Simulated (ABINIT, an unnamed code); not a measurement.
# SnS2 (P-3m1): one start, several treatments of the self-energy

Wanted: the gap of SnS2 (P-3m1) under several approximations, with cost.

Main program and level: ABINIT 10.8.3; PBE and many-body steps on it, plane waves.

## (1) Set-up

It takes space group P-3m1 (No. 164, trigonal). Conventional cell: a = 3.646 Å, b = 3.646 Å, c = 5.893 Å, α = 90.00°, β = 90.00°, γ = 120.00°. Nearest to Sn lie 6 S at 2.58 Å. Nearest to S lie 3 Sn at 2.58 Å. Farther neighbours and most contacts between anions are not listed.

As a file:

```cif
data_structure
_symmetry_space_group_name_H-M 'P-3m1'
_symmetry_Int_Tables_number 164
_cell_length_a 3.6456
_cell_length_b 3.6456
_cell_length_c 5.8934
_cell_angle_alpha 90.000
_cell_angle_beta 90.000
_cell_angle_gamma 120.000
_cell_volume 67.83
loop_
_atom_site_label
_atom_site_type_symbol
_atom_site_symmetry_multiplicity
_atom_site_Wyckoff_symbol
_atom_site_fract_x
_atom_site_fract_y
_atom_site_fract_z
_atom_site_occupancy
Sn1 Sn 1 a 0.00000 0.00000 0.00000 1
S1 S 2 d 0.33333 0.66667 0.25224 1
```

 The runs that relaxed it are not among those shown.

## (2) Empty states on the mesh, 3×3×2 mesh, 460 bands

This step: ABINIT 10.8.3; DFT, PBE, plane waves, norm-conserving pseudopotentials.

The sums over transitions need many empty states on a uniform mesh; this step solves for them.

Contents of run.abi:

```
acell 3*1.0 Angstrom
rprim 
  3.645599877581 0.000000028408 0.000000000000
  -1.822799963392 3.157182091815 0.000000000000
  0.000000000000 0.000000000000 5.893400000000
ntypat 2
znucl 50 16
natom 3
typat 1 2 2
xred 
  -0.000000000000 0.000000000000 0.000000000000
  0.333333333333 0.666666666667 0.252241545298
  0.666666666667 0.333333333333 0.747758454702
pp_dirpath "pseudos"
pseudos "Sn.upf, S.upf"
ecut 38
ngkpt 3 3 2
nshiftk 1
shiftk 0 0 0
kptopt 1
chksymbreak 0
irdden 1
istwfk *1
nband 460
prtvol 0
optdriver 6
gwr_task "HDIAGO"
paral_kgb 0
occopt 1
indata_prefix "in"
outdata_prefix "out"
tmpdata_prefix "tmp"
```

Run with:

```sh
$ OMP_NUM_THREADS=1 mpirun -n 8 abinit run.abi > log
```

Output:

```text
.Version 10.8.3 of ABINIT. v10.8.2 released Aug 2026.

 Symmetries : space group P-3 m 1 (#164); Bravais hP (primitive hexag.)
[... echo of the input left out ...]
== DATASET  1 ==================================================================
-   mpi_nproc: 8, omp_nthreads: 1 (-1 if OMP is not activated)

--- !DatasetInfo
iteration_state: {dtset: 1, }
dimensions: {natom: 3, nkpt: 6, mband: 460, nsppol: 1, nspinor: 1, nspden: 1, mpw: 5179, }
cutoff_energies: {ecut:  38.0, pawecutdg:  -1.0, }
[...]
Indirect band gap semiconductor
 Fundamental gap:     1.876 (eV)
   VBM:     4.746 (eV) at k: [ 0.0000E+00,  0.0000E+00,  0.0000E+00]
   CBM:     6.622 (eV) at k: [ 3.3333E-01,  0.0000E+00,  5.0000E-01]
 Direct gap:         1.925 (eV) at k: [ 0.0000E+00,  0.0000E+00,  0.0000E+00]

== END DATASET(S) ==============================================================
================================================================================

 -outvars: echo values of variables after computation  --------
           etotal      0.0000000000E+00
            nband         460
             nkpt           6
          spgroup         164
 [... the other variables as echoed above ...]

 Calculation completed.
```

Elapsed: 94 s, on 8 MPI ranks of Intel Xeon 6975P-C (Granite Rapids), shared host; peak memory 11 GiB.

Numbers from this step:

| Item | Value |
| --- | --- |
| gap | 1.876 eV |
| k of the valence top | 0, 0, 0 |
| k of the conduction bottom | 0.3333, 0, 0.5 |
| least direct gap | 1.925 eV |
| k points computed | 6 |
| lowest point of the top converged band, above the valence top | 187.8939 eV |

On this mesh the gap is 1.876 eV.

The density comes from a self-consistent run that is not shown.

## (3) Screening, 3×3×2 mesh, 194 bands, screening to 176.9 eV

The RPA dielectric matrix is built and inverted for each q.

This step: RPA screening on PBE, plane waves, norm-conserving pseudopotentials.

Changes to run.abi since step 2:

```diff
@@ -21,10 +21,11 @@
 chksymbreak 0
-irdden 1
 istwfk *1
-nband 460
-prtvol 0
-optdriver 6
-gwr_task "HDIAGO"
-paral_kgb 0
 occopt 1
+irdwfk 1
+optdriver 3
+nband 194
+ecuteps 6.5
+inclvkb 2
+awtr 1
+symchi 1
 indata_prefix "in"
```

Output:

```text
.Version 10.8.3 of ABINIT. v10.8.2 released Aug 2026.

 Symmetries : space group P-3 m 1 (#164); Bravais hP (primitive hexag.)
[... echo of the input left out ...]
== DATASET  1 ==================================================================
-   mpi_nproc: 8, omp_nthreads: 1 (-1 if OMP is not activated)

--- !DatasetInfo
iteration_state: {dtset: 1, }
dimensions: {natom: 3, nkpt: 6, mband: 194, nsppol: 1, nspinor: 1, nspden: 1, mpw: 5179, }
cutoff_energies: {ecut:  38.0, pawecutdg:  -1.0, }
electrons: {nelect:   3.40000000E+01, charge:   0.00000000E+00, occopt:   1.00000000E+00, tsmear:   1.00000000E-02, }

 SCREENING: Calculation of the susceptibility and dielectric matrices

 Based on a program developped by R.W. Godby, V. Olevano, G. Onida, and L. Reining.
 Incorporated in ABINIT by V. Olevano, G.-M. Rignanese, and M. Torrent.
.Using double precision arithmetic ; gwpc =  8

[... cell and pseudopotentials left out ...]
--------------------------------------------------------------------------------

 ==== K-mesh for the wavefunctions ====
 Number of points in the irreducible wedge :     6
[... list of points left out ...]
 Together with 12 symmetry operations and time-reversal symmetry
 yields    18 points in the full Brillouin Zone.

 ==== Q-mesh for the screening function ====
 Number of points in the irreducible wedge :     6
[... list of points left out ...]
 Together with 12 symmetry operations and time-reversal symmetry
 yields    18 points in the full Brillouin Zone.

 setmesh: FFT mesh size selected  =    24x   24x   45
          total number of points  =        25920

 vcoul_init : cutoff-mode = AUXILIARY_FUNCTION
 q-points for optical limit:   1
     1)      0.000010    0.000020    0.000030

- screening: taking advantage of time-reversal symmetry
- Maximum band index for partially occupied states nbvw = 17
- Remaining bands to be divided among processors   nbcw = 177
- Number of bands treated by each node ~22

 Number of electrons calculated from density =   34.0000; Expected =   34.0000
 average of density, n =  0.074276
 r_s =    1.4758
 omega_plasma =   26.2893 [eV]

 calculating chi0 at frequencies [eV] :
  1    0.000000E+00    0.000000E+00
  2    0.000000E+00    2.628933E+01

--------------------------------------------------------------------------------
  q-point number  1        q = ( 0.000000, 0.000000, 0.000000) [r.l.u.]
--------------------------------------------------------------------------------
[... chi0 elements left out ...]
 For q-point:  0.000010 0.000020 0.000030
  dielectric constant =  11.3893
  dielectric constant without local fields =  13.2616

  Average fulfillment of the sum rule on Im[epsilon] for q-point    1 :     75.04  [%]
[... wings left out ...]
  q-point number  2        q = ( 0.333333, 0.000000, 0.000000) [r.l.u.]
--------------------------------------------------------------------------------
[... chi0 elements left out ...]
  Average fulfillment of the sum rule on Im[epsilon] for q-point    2 :     78.69  [%]

 [... 4 further q-points ...]
```

The job ended after 29 s (8 MPI ranks; peak memory 1.6 GiB; 3.8 min of CPU time).

Numbers from this step:

| Quantity | Value |
| --- | --- |
| ε∞ with local fields, on this mesh, along the program's q direction | 11.39 |
| the same without local fields | 13.26 |
| plasma frequency | 26.29 eV |
| plane waves in the screening matrix | 373 |

Local fields lower ε∞ by 14 %. On a Γ-centred mesh this coarse the value itself is usually too large, while a short band sum pulls it down.

## (4) G0W0, Godby-Needs plasmon pole

The self-energy is evaluated for the states that the input lists, and the levels follow from it, in one-shot runs by the linearised quasiparticle equation.

This step: G0W0 on PBE, plane waves, norm-conserving pseudopotentials.

Changes to run.abi since step 3:

```diff
@@ -24,8 +24,17 @@
 irdwfk 1
-optdriver 3
+optdriver 4
 nband 194
+gwcalctyp 0
+ecutsigx 38
+symsigma 1
+nkptgw 2
+kptgw 
+  0.0000000000 0.0000000000 0.0000000000
+  0.3333333333 0.0000000000 0.5000000000
+bdgw 
+  15 19
+  16 19
 ecuteps 6.5
-inclvkb 2
-awtr 1
-symchi 1
+irdscr 1
+ppmodel 1
 indata_prefix "in"
```

Output:

```text
.Version 10.8.3 of ABINIT. v10.8.2 released Aug 2026.

 Symmetries : space group P-3 m 1 (#164); Bravais hP (primitive hexag.)
[... echo of the input left out ...]
== DATASET  1 ==================================================================
-   mpi_nproc: 8, omp_nthreads: 1 (-1 if OMP is not activated)

--- !DatasetInfo
iteration_state: {dtset: 1, }
dimensions: {natom: 3, nkpt: 6, mband: 194, nsppol: 1, nspinor: 1, nspden: 1, mpw: 5179, }
cutoff_energies: {ecut:  38.0, pawecutdg:  -1.0, }
electrons: {nelect:   3.40000000E+01, charge:   0.00000000E+00, occopt:   1.00000000E+00, tsmear:   1.00000000E-02, }

 SIGMA: Calculation of the GW corrections

 Based on a program developped by R.W. Godby, V. Olevano, G. Onida, and L. Reining.
 Incorporated in ABINIT by V. Olevano, G.-M. Rignanese, and M. Torrent.
.Using double precision arithmetic ; gwpc =  8

[... cell and pseudopotentials left out ...]
--------------------------------------------------------------------------------

 ==== K-mesh for the wavefunctions ====
 Number of points in the irreducible wedge :     6
[... list of points left out ...]
 Together with 12 symmetry operations and time-reversal symmetry
 yields    18 points in the full Brillouin Zone.

 ==== Q-mesh for screening function ====
 Number of points in the irreducible wedge :     6
[... list of points left out ...]
 Together with 12 symmetry operations and time-reversal symmetry
 yields    18 points in the full Brillouin Zone.

 vcoul_init : cutoff-mode = AUXILIARY_FUNCTION
 q-points for optical limit:   1
     1)      0.000010    0.000020    0.000030
 setmesh: FFT mesh size selected  =    36x   36x   64
          total number of points  =        82944

 Number of electrons calculated from density =   34.0000; Expected =   34.0000
 average of density, n =  0.074276
 r_s =    1.4758
 omega_plasma =   26.2893 [eV]

 === KS Band Gaps ===
  >>>> For spin  1
   Minimum direct gap =   1.9251 [eV], located at k-point      :   0.0000  0.0000  0.0000
   Fundamental gap    =   1.8758 [eV], Top of valence bands at :   0.0000  0.0000  0.0000
                                       Bottom of conduction at :   0.3333  0.0000  0.5000
 SIGMA fundamental parameters:
 PLASMON POLE MODEL  1
 number of plane-waves for SigmaX                 5179
 number of plane-waves for SigmaC and W            373
 number of plane-waves for wavefunctions          5179
 number of bands                                   194
 number of independent spin polarizations            1
 number of spinorial components                      1
 number of k-points in IBZ                           6
 number of q-points in IBZ                           6
 number of symmetry operations                      12
 number of k-points in BZ                           18
 number of q-points in BZ                           18
 number of frequencies for dSigma/dE                 9
 frequency step for dSigma/dE [eV]                0.25
 number of omega for Sigma on real axis              0
 max omega for Sigma on real axis  [eV]           0.00
 zcut for avoiding poles [eV]                     0.10

 EPSILON^-1 parameters (SCR file):
 dimension of the eps^-1 matrix on file            373
 dimension of the eps^-1 matrix used               373
 number of plane-waves for wavefunctions          5179
 number of bands                                   194
 number of q-points in IBZ                           6
 number of frequencies                               2
 number of real frequencies                          1
 number of imag frequencies                          1

 matrix elements of self-energy operator (all in [eV])

 Perturbative Calculation

--- !SelfEnergy_ee
iteration_state: {dtset: 1, }
kpoint     : [   0.000,    0.000,    0.000, ]
spin       : 1
KS_gap     :    1.925
QP_gap     :    2.834
Delta_QP_KS:    0.909
data: !SigmaeeData |
     Band     E0 <VxcDFT>   SigX SigC(E0)      Z dSigC/dE  Sig(E)    E-E0       E
       15   4.422 -13.639 -16.287   1.964   0.768  -0.302 -14.164  -0.525   3.897
       16   4.422 -13.639 -16.287   1.964   0.768  -0.302 -14.164  -0.525   3.897
       17   4.746 -13.501 -16.067   1.847   0.771  -0.298 -14.056  -0.555   4.192
       18   6.671 -13.073  -8.875  -3.752   0.795  -0.257 -12.718   0.355   7.026
       19   8.465 -10.906  -6.206  -4.339   0.807  -0.240 -10.614   0.291   8.756

--- !SelfEnergy_ee
iteration_state: {dtset: 1, }
kpoint     : [   0.333,    0.000,    0.500, ]
spin       : 1
KS_gap     :    2.378
QP_gap     :    3.262
Delta_QP_KS:    0.884
data: !SigmaeeData |
     Band     E0 <VxcDFT>   SigX SigC(E0)      Z dSigC/dE  Sig(E)    E-E0       E
       16   3.697 -12.715 -15.587   2.083   0.772  -0.296 -13.323  -0.608   3.089
       17   4.244 -13.340 -16.039   1.982   0.768  -0.303 -13.890  -0.550   3.694
       18   6.622 -12.867  -8.977  -3.470   0.793  -0.260 -12.533   0.334   6.956
       19   9.731 -11.008  -6.283  -4.390   0.801  -0.248 -10.740   0.269  10.000

== END DATASET(S) ==============================================================
================================================================================

 -outvars: echo values of variables after computation  --------
           etotal      0.0000000000E+00
            nband         194
             nkpt           6
          spgroup         164
 [... the other variables as echoed above ...]

 Calculation completed.
```

The job ended after 13 s (8 MPI ranks; peak memory 1.6 GiB).

This step gave:

```
G0W0 gap on the points computed              : 2.764 eV
starting gap on the mesh                     : 1.876 eV
k of the valence top                         : 0, 0, 0
k of the conduction bottom                   : 0.3333, 0, 0.5
Z at the valence top                         : 0.771
Z at the conduction bottom                   : 0.793
least direct G0W0 gap on the computed points : 2.834 eV
```

The gap on the mesh goes from 1.88 eV to 2.76 eV, a correction of +0.89 eV.

(Continued in part 2 of 2.)

[Paths, hosts, dates, memory and timing lines, banners, echoed tables and standing remarks are left out of the program output.]

[Logs are printed without paths, hosts, clocks, repeated set-up lines and the standing remarks that a program may print on its own settings, such as how far it seeks lower states.]

[Runs of the session that timed out or met a known fault of the program may be left out.]

[Hosts, paths, dates, database ids (printed as entryN), source tags and the programs' standing remarks are cut or masked in the printed files.]

[G0W0 gaps are taken among the corrected bands and points alone; a level outside them can change the order at an edge.]

[Where the unnamed code stands beside ABINIT at settings called matched, ABINIT's density can come from a denser mesh and the files from another edition; pairs whose starting gaps differed by over 0.03 eV were left out, so agreement reads better than it is.]
